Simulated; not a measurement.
# The vacancy V_F in LiTaF6 (R-3) at charge 0

Aim: the structure, spin and electronic states of V_F in LiTaF6 (R-3) with charge 0. The model is a cell of 64 host atoms with 1 F taken out.

Calculated with an electronic-structure code; plane-wave PAW DFT, LDA, r2SCAN and PBEsol; relaxation and single points of a defect supercell.

This is a report of a sequence of runs, with most program output left out.

## 1. The starting structure

The cell holds 63 atoms: 8 Li, 8 Ta and 47 F. Cell: a = 10.633 Å, b = 10.633 Å, c = 10.633 Å, α = 56.4°, β = 56.4°, γ = 56.4°. It derives from LiTaF6 (space group R-3). Nearest the centre at fractional (0.376, 0.565, 0.681): Ta57 at 1.89 Å, Li25 at 1.95 Å, F55 at 2.68 Å, F45 at 2.68 Å, F19 at 2.68 Å, F13 at 2.68 Å, F31 at 2.74 Å, F30 at 2.74 Å.

Structure file:

```xyz
63
Lattice="5.0267 2.9022 8.9092 -5.0267 2.9022 8.9092 0.0000 -5.8043 8.9092" Properties=species:S:1:pos:R:3 pbc="T T T"
Li    0.0000    0.0000    6.6819
Ta    0.0000    0.0000    0.0000
F     0.9809   -1.2412    7.8146
F    -1.5653   -0.2289    7.8146
F     0.5844    1.4701    7.8146
F    -0.9809    1.2412    5.5492
F     1.5653    0.2289    5.5492
F    -0.5844   -1.4701    5.5492
Li    0.0000   -2.9022   11.1365
Ta    0.0000   -2.9022    4.4546
F     0.9809   -4.1433   12.2692
F    -1.5653   -3.1311   12.2692
F     0.5844   -1.4321   12.2692
F    -0.9809   -1.6610   10.0038
F     1.5653   -2.6733   10.0038
F    -0.5844   -4.3722   10.0038
Li   -2.5134    1.4511   11.1365
Ta   -2.5134    1.4511    4.4546
F    -1.5325    0.2099   12.2692
F    -4.0787    1.2222   12.2692
F    -1.9289    2.9211   12.2692
F    -3.4942    2.6923   10.0038
F    -0.9480    1.6800   10.0038
F    -3.0978   -0.0190   10.0038
Li   -2.5134   -1.4511   15.5911
Ta   -2.5134   -1.4511    8.9092
F    -1.5325   -2.6923   16.7239
F    -4.0787   -1.6800   16.7239
F    -1.9289    0.0190   16.7239
F    -3.4942   -0.2099   14.4584
F    -3.0978   -2.9211   14.4584
Li    2.5134    1.4511   11.1365
Ta    2.5134    1.4511    4.4546
F     3.4942    0.2099   12.2692
F     0.9480    1.2222   12.2692
F     3.0978    2.9211   12.2692
F     1.5325    2.6923   10.0038
F     4.0787    1.6800   10.0038
F     1.9289   -0.0190   10.0038
Li    2.5134   -1.4511   15.5911
Ta    2.5134   -1.4511    8.9092
F     3.4942   -2.6923   16.7239
F     0.9480   -1.6800   16.7239
F     3.0978    0.0190   16.7239
F     1.5325   -0.2099   14.4584
F     4.0787   -1.2222   14.4584
F     1.9289   -2.9211   14.4584
Li    0.0000    2.9022   15.5911
Ta    0.0000    2.9022    8.9092
F     0.9809    1.6610   16.7239
F    -1.5653    2.6733   16.7239
F     0.5844    4.3722   16.7239
F    -0.9809    4.1433   14.4584
F     1.5653    3.1311   14.4584
F    -0.5844    1.4321   14.4584
Li    0.0000    0.0000   20.0457
Ta    0.0000    0.0000   13.3638
F     0.9809   -1.2412   21.1785
F    -1.5653   -0.2289   21.1785
F     0.5844    1.4701   21.1785
F    -0.9809    1.2412   18.9130
F     1.5653    0.2289   18.9130
F    -0.5844   -1.4701   18.9130
```

Known beforehand: the electronic dielectric constant, 2.33, and the static one, (6.24, 6.24, 6.42), computed on the host (DFPT, LDA).

The cell's shortest repeat is 10.1 Å.

The total moment is held at 1 μB.

## 2. Geometry, LDA

The atoms start from small random displacements. Forces are taken at the zone centre alone. The electron count is odd, so at least one spin is unpaired; this run locks the moment at 1 μB.

The input, q0_M1.relax/input.yaml:

```yaml
crystal:
  lattice:
    - [2.5133515, 1.45108418, 4.45460925]
    - [-2.5133515, 1.45108418, 4.45460925]
    - [0.0, -2.90216831, 4.45460926]
  atoms:
    - { symbol: Li, position: [0.5, 0.5, 0.5] }
    - { symbol: Ta, position: [0.0, 0.0, 0.0] }
    - { symbol: F, position: [0.63733918, 0.24706807, 0.86987392] }
    - { symbol: F, position: [0.24706807, 0.86987392, 0.63733918] }
    - { symbol: F, position: [0.86987392, 0.63733918, 0.24706807] }
    - { symbol: F, position: [0.36266082, 0.75293193, 0.13012608] }
    - { symbol: F, position: [0.75293193, 0.13012608, 0.36266082] }
    - { symbol: F, position: [0.13012608, 0.36266082, 0.75293193] }
  supercell: [2, 2, 2]
  defects: [{ vacancy: 30 }]
basis:
  ecutwfc: 420
  xc_grid: 2
hamiltonian:
  xc: lda
kpoints:
  mp_grid: { grid: [1, 1, 1] }
magnetization:
  spin_polarized: true
  initial_magnetization: 1
  spin_locking: { lock_magnetization: hard }
scf:
  occupations: { method: fixed }
  max_iter: 60
output:
  forces: true
  charged_corrections: { epsilon: 2.33, static_epsilon: [6.24, 6.24, 6.42] }
relax:
  f_tol: 0.02
  max_steps: 80
  random_displacement: { seed: 5080 }
checkpoint:
  write: "../q0_M1.relax.run"
  compress: false
  write_wavefunctions: true
  write_every: 100000
```

The run is started by

```sh
> dft run input.yaml --threads 4 --pin off --max-ram 6594MiB --backend cpu --events-out ev --progress --plain --runs-dir out
```

The job ended after 97 s (4 threads of Arm Neoverse V2, shared host; peak memory 1.6 GiB; 6.3 min of CPU time).

The steps of the relaxation:

```tsv
step	energy less that of the first step (eV)	largest force component (eV/Å)
1	0.0000	3.7164
2	-1.5356	1.2128
3	-1.7554	0.7191
4	-1.9643	0.7145
5	-2.0685	0.5498
6	-2.1104	0.3317
7	-2.1054	0.5972
8	-2.1468	0.2002
9	-2.1606	0.1533
10	-2.1687	0.1070
11	-2.1759	0.0385
12	-2.1767	0.0251
13	-2.1772	0.0152
```

Relaxation step 7 was tried and not accepted.

The atoms that moved most (Å, from the sites as typed, ahead of the random displacement, the mean shift of all atoms taken out):

```tsv
atom	dx	dy	dz	length
F35	-0.199	0.021	-0.473	0.513
Ta57	0.194	0.208	-0.085	0.297
F55	-0.002	-0.130	0.143	0.194
F45	-0.084	-0.095	0.138	0.187
Li25	-0.167	-0.010	0.054	0.175
F13	0.136	0.056	0.085	0.170
F27	0.048	0.073	-0.127	0.154
F19	0.028	0.110	0.101	0.152
```

The largest force component ends at 0.0152 eV/Å, within the tolerance of 0.02 eV/Å. The energy fell by 2.18 eV, counted from the randomly displaced start.

The atoms nearest to the centre after the run:

```tsv
atom	distance (Å)
Li25	2.107
Ta57	2.184
F55	2.558
F45	2.574
F27	2.603
F19	2.660
F13	2.695
F31	2.701
F29	2.704
F30	2.744
```

## 3. Single point on the relaxed structure

Defect states can disperse in a cell of this size, so the energy is taken again at a 2×2×2 shifted mesh, on the relaxed structure. This run also reports how far each state near the gap is spread, and the spin density at the nuclei.

The sampling is now a 2×2×2 shifted mesh.

The input, q0_M1.point/input.yaml:

```yaml
crystal:
  checkpoint: "../q0_M1.relax.run"
  host: checkpoint
basis:
  ecutwfc: 420
  xc_grid: 2
hamiltonian:
  xc: lda
kpoints:
  mp_grid: { grid: [2, 2, 2], shift: [0.5, 0.5, 0.5] }
magnetization:
  spin_polarized: true
  initial_magnetization: 1
  spin_locking: { lock_magnetization: hard }
scf:
  occupations: { method: fermi_dirac, width: 0.01 }
  max_iter: 60
output:
  forces: true
  eigenvalues: true
  charged_corrections:
    epsilon: 2.33
    static_epsilon: [6.24, 6.24, 6.42]
    defect_position: [0.377305, 0.569513, 0.675165]
  eigenstates: { localisation: true }
  populations: true
  efg: {}
checkpoint:
  write: "../q0_M1.point.run"
  compress: false
  write_wavefunctions: false
  write_every: 100000
```

Elapsed: 3.2 min, on 4 threads; peak memory 4.4 GiB; 12 min of CPU time.

Under LDA at a 2×2×2 shifted mesh the largest force component on this structure is 0.09 eV/Å.

From eigenstates.tsv, first k-point; energies on the run's zero. The participation number counts the atoms that a state is spread over, of 63; bands count from 0.

```tsv
spin	band	energy (eV)	occupation	participation	largest share on	share
down	222	0.505	1.00	24.5	F4	0.07
down	223	0.517	1.00	30.1	F53	0.08
down	224	0.541	1.00	17.2	F43	0.15
down	225	0.590	1.00	6.8	F13	0.29
down	226	0.834	1.00	3.1	F19	0.54
down	227	0.896	1.00	2.8	F19	0.58
down	228	7.058	0.00	7.4	Ta18	0.31
down	229	7.101	0.00	10.1	Ta2	0.25
down	230	7.116	0.00	12.0	Ta18	0.18
down	231	7.124	0.00	12.0	Ta18	0.21
down	232	7.135	0.00	6.7	Ta18	0.32
up	223	0.516	1.00	30.2	F53	0.08
up	224	0.536	1.00	18.5	F43	0.15
up	225	0.565	1.00	9.4	F13	0.22
up	226	0.758	1.00	3.1	F19	0.53
up	227	0.870	1.00	3.1	F19	0.53
up	228	6.542	1.00	3.3	Ta57	0.53
up	229	7.085	0.00	9.7	Ta18	0.25
up	230	7.101	0.00	11.2	Ta18	0.24
up	231	7.118	0.00	12.5	Ta2	0.20
up	232	7.127	0.00	8.5	Ta2	0.24
up	233	7.143	0.00	9.1	Ta18	0.28
```

Under LDA at the first k-point of a 2×2×2 shifted mesh, the highest filled state is spin up, spread over 3 of 63 atoms, and the lowest empty one, 0.52 eV above it, is spin down, spread over 7 of 63 atoms.

Löwdin populations of the atoms near the centre, and their excess over far atoms of the same element, which can also hold differences between inequivalent host sites (the log counts sites from 0):

```tsv
atom	distance from the centre (Å)	electrons	excess
Li25	2.11	2.260	-0.013
Ta57	2.18	11.290	0.328
F55	2.56	7.422	0.000
F45	2.57	7.435	0.013
F27	2.60	7.439	0.017
F19	2.66	7.466	0.044
F13	2.70	7.440	0.018
F31	2.70	7.435	0.013
```

The largest moments in the atoms' spheres: Ta57 0.23, F35 0.04, F19 0.03, F13 0.01, Ta18 0.01, F55 -0.01 μB.

Contact couplings A = (2/3) μ0 ge μB gN μN ρs / (2S h), for each element's most abundant magnetic isotope:

```tsv
atom	isotope	distance from the centre (Å)	contact spin density (e/Å³)	A (MHz)
Ta57	181Ta	2.18	23.8	1913.4
F35	19F	4.01	0.377	235.4
F19	19F	2.66	0.243	151.2
F13	19F	2.70	0.119	73.9
F54	19F	5.00	0.0994	61.9
F34	19F	5.06	0.0506	31.5
F55	19F	2.56	0.0354	22.1
F23	19F	5.21	0.0314	19.6
F30	19F	2.74	0.0301	18.8
F29	19F	2.70	0.0242	15.1
```

## 4. Single point, r2SCAN

r2SCAN on the same structure is run to see how far the result rests on the functional, though not on the errors that semilocal functionals share; the sampling changes too, to the zone centre alone, so differences hold both changes.

The sampling is now the zone centre alone.

The input, q0_M1.r2scan/input.yaml:

```yaml
crystal:
  checkpoint: "../q0_M1.relax.run"
  host: checkpoint
basis:
  ecutwfc: 500
  xc_grid: 2
hamiltonian:
  xc: r2scan
kpoints:
  mp_grid: { grid: [1, 1, 1] }
magnetization:
  spin_polarized: true
  initial_magnetization: 1
  spin_locking: { lock_magnetization: hard }
scf:
  occupations: { method: fermi_dirac, width: 0.01 }
  max_iter: 60
output:
  forces: true
  eigenvalues: true
  charged_corrections:
    epsilon: 2.33
    static_epsilon: [6.24, 6.24, 6.42]
    defect_position: [0.377305, 0.569513, 0.675165]
checkpoint:
  write: "../q0_M1.r2scan.run"
  compress: false
  write_wavefunctions: false
  write_every: 100000
```

It took 51 s on 4 threads; peak memory 2.3 GiB; 3.3 min of CPU time.

Under r2SCAN at the zone centre alone the largest force component on this structure is 0.44 eV/Å, so it isn't at rest in these settings. Filled and empty levels lie 1.11 eV apart, against 0.59 eV under LDA at the same k-points.

The largest moments in the atoms' spheres: Ta57 0.26, F35 0.04, F19 0.03, F13 0.01, F55 -0.01, Ta18 0.01 μB.

## 5. Single point on the relaxed structure, PBEsol

PBEsol on the same structure is run to see how far the result rests on the functional, though not on the errors that semilocal functionals share. This run also reports how far each state near the gap is spread, and the spin density at the nuclei.

q0_M1.pbesol/input.yaml, as its differences from q0_M1.r2scan/input.yaml of step 4:

```diff
@@ -4,6 +4,6 @@
 basis:
-  ecutwfc: 500
+  ecutwfc: 420
   xc_grid: 2
 hamiltonian:
-  xc: r2scan
+  xc: pbesol
 kpoints:
@@ -24,4 +24,8 @@
     defect_position: [0.377305, 0.569513, 0.675165]
+  eigenstates: { localisation: true }
+  populations: true
+  efg: {}
 checkpoint:
-  write: "../q0_M1.r2scan.run"
+  read: "../q0_M1.relax.run"
+  write: "../q0_M1.pbesol.run"
   compress: false
```

The job ended after 21 s (4 threads; peak memory 1.6 GiB).

Under PBEsol at the zone centre alone the largest force component on this structure is 0.24 eV/Å, so it isn't at rest in these settings.

Under PBEsol at the zone centre alone, the highest filled state is spin up, spread over 3 of 63 atoms, and the lowest empty one, 0.73 eV above it, is spin down, spread over 8 of 63 atoms.

The largest moments in the atoms' spheres: Ta57 0.23, F35 0.04, F19 0.03, Ta18 0.01, F13 0.01, F55 -0.01 μB.

Contact couplings A = (2/3) μ0 ge μB gN μN ρs / (2S h), for each element's most abundant magnetic isotope:

```tsv
atom	isotope	distance from the centre (Å)	contact spin density (e/Å³)	A (MHz)
Ta57	181Ta	2.18	23.9	1923.0
F35	19F	4.01	0.409	255.2
F19	19F	2.66	0.262	163.5
F13	19F	2.70	0.131	82.0
F54	19F	5.00	0.110	68.5
```

## 6. A twin run

The same structure is run with another model, to see what that does to the forces and levels; the change is named below.

The input, q0_M1.try1/input.yaml:

```yaml
crystal:
  lattice:
    - [5.026703, 2.90216836, 8.90921849]
    - [-5.026703, 2.90216836, 8.90921849]
    - [0.0, -5.80433663, 8.90921853]
  atoms:
    - { symbol: Li, position: [0.24986123, 0.24826689, 0.25118132] }
    - { symbol: Ta, position: [0.00084512, 0.00264201, 0.00199458] }
[... 9 atom lines left out ...]
    - { symbol: F, position: [0.12895493, 0.43428692, 0.81771095] }
    - { symbol: F, position: [0.45527487, 0.31124219, 0.61969962] }
[... 5 atom lines left out ...]
    - { symbol: F, position: [0.3319236, 0.63057775, 0.4254211] }
[... 5 atom lines left out ...]
    - { symbol: Li, position: [0.23529335, 0.76772403, 0.75247786] }
[... 1 atom line left out ...]
    - { symbol: F, position: [0.3232572, 0.6179021, 0.92116832] }
[... 1 atom line left out ...]
    - { symbol: F, position: [0.42997252, 0.81558679, 0.62491764] }
    - { symbol: F, position: [0.17664165, 0.87515704, 0.5677519] }
    - { symbol: F, position: [0.06948461, 0.67812066, 0.8747024] }
[... 11 atom lines left out ...]
    - { symbol: F, position: [0.62537506, 0.43760627, 0.81285383] }
[... 1 atom line left out ...]
    - { symbol: F, position: [0.67310439, 0.3842745, 0.58046452] }
[... 9 atom lines left out ...]
    - { symbol: F, position: [0.56311052, 0.67909379, 0.39617567] }
[... 1 atom line left out ...]
    - { symbol: Ta, position: [0.52851451, 0.48914584, 0.47233512] }
[... 5 atom lines left out ...]
    - { symbol: F, position: [0.56176627, 0.68178313, 0.8774065] }
  host:
    repeats: [2, 2, 2]
    atoms:
      - { symbol: Li, position: [0.5, 0.5, 0.5] }
      - { symbol: Ta, position: [0.0, 0.0, 0.0] }
      # ... 6 more atoms of the perfect host
basis:
  ecutwfc: 420
  xc_grid: 2
hamiltonian:
  xc: revpbe
kpoints:
  mp_grid: { grid: [1, 1, 1] }
magnetization:
  spin_polarized: true
  initial_magnetization: 1
  spin_locking: { lock_magnetization: hard }
scf:
  occupations: { method: fermi_dirac, width: 0.01 }
  algorithm: density_mixing
  max_iter: 60
output:
  forces: true
  eigenvalues: true
  charged_corrections:
    epsilon: 2.33
    static_epsilon: [6.24, 6.24, 6.42]
    defect_position: [0.377305, 0.569513, 0.675165]
```

The job ended after 18 s (4 threads; peak memory 1.6 GiB).

The change under test: scf.occupations.method = "fermi_dirac" (was "fixed"), scf.occupations.width = 0.01, scf.algorithm = "density_mixing" and hamiltonian.xc = "revpbe" (was "lda"). Keys that steer the run, such as step limits, occupations and the start, can differ too, as the input shows.

With another functional, other potentials or another cell content the total energies don't compare. The largest force component is 0.665 eV/Å, against 0.015 at the end of the first run.

From the caveats of place-levels on the LDA run of this state at a 2×2×2 shifted mesh, each cut to its opening words:

- charge 0 (1 μB): its displacements don't fall off away from the defect: farther atoms stand 0.055 Å off the host's places
- charge 0 (1 μB): it set out from the moments of a save, which an earlier run chose

Forces of up to 0.74 eV/Å remain, so this geometry is not at rest at this level.

## 7. Summary of results

```
charge                                                                 : 0
total moment                                                           : 1.00 μB, locked in the input
energy gained in the first finished relaxation of this state as set up : 2.18 eV, from the randomly displaced start
largest displacement from the ideal sites (LDA)                        : 0.51 Å
atoms nearest to the centre (LDA)                                      : Li 2.11, Ta 2.18, F 2.56, F 2.57, F 2.60, F 2.66, F 2.70, F 2.70, F 2.70 Å
highest filled state at the first k-point (LDA, 2×2×2 shifted mesh)    : spin up, spread over 3 of 63 atoms
lowest empty state at the first k-point (LDA, 2×2×2 shifted mesh)      : 0.52 eV above it, spin down, spread over 7 of 63 atoms
largest contact hyperfine coupling (LDA, 2×2×2 shifted mesh)           : 1913 MHz (181Ta, Ta57)
highest filled state at the first k-point (PBEsol, zone centre alone)  : spin up, spread over 3 of 63 atoms
lowest empty state at the first k-point (PBEsol, zone centre alone)    : 0.73 eV above it, spin down, spread over 8 of 63 atoms
```

**Reading.** At charge 0 the cell relaxes by 2.18 eV from its start (a figure that depends in part on that start) in its first finished relaxation; after the last one (LDA) atoms stand up to 0.51 Å from the ideal sites; at the first k-point (LDA, 2×2×2 shifted mesh) the highest filled state is spread over 3 of 63 atoms and the lowest empty one lies 0.52 eV above it. place-levels (LDA) holds charge 0 at 1 μB, and puts (+1/0) at 5.75 eV and (0/−1) at 6.73 eV (with band filling) above the valence top, with a gap of 6.56 eV. The energy fell by 2.177 eV from the randomly displaced start; against the sites as typed, F35 ends farthest off, by 0.51 Å, once the mean shift is taken out. Under r2SCAN at the zone centre alone the largest force component on this structure is 0.44 eV/Å, so it isn't at rest in these settings. Keep in mind (LDA results): LDA makes the gap too small and tends to spread out bound carriers; spin–orbit coupling, which can matter with heavy atoms, is left out.

[Logs are printed without paths, hosts, clocks, repeated set-up lines and the standing remarks that a program may print on its own settings, such as how far it seeks lower states.]

[Hosts, paths, dates, database ids (printed as entryN), source tags and the programs' standing remarks are cut or masked in the printed files.]

[A defect's name tells the site on which it was built; relaxed atoms can leave that site.]

[For some hosts the program warned that the k-mesh of the response run may be too coarse for force constants and the static dielectric constant; such warnings are not shown here.]
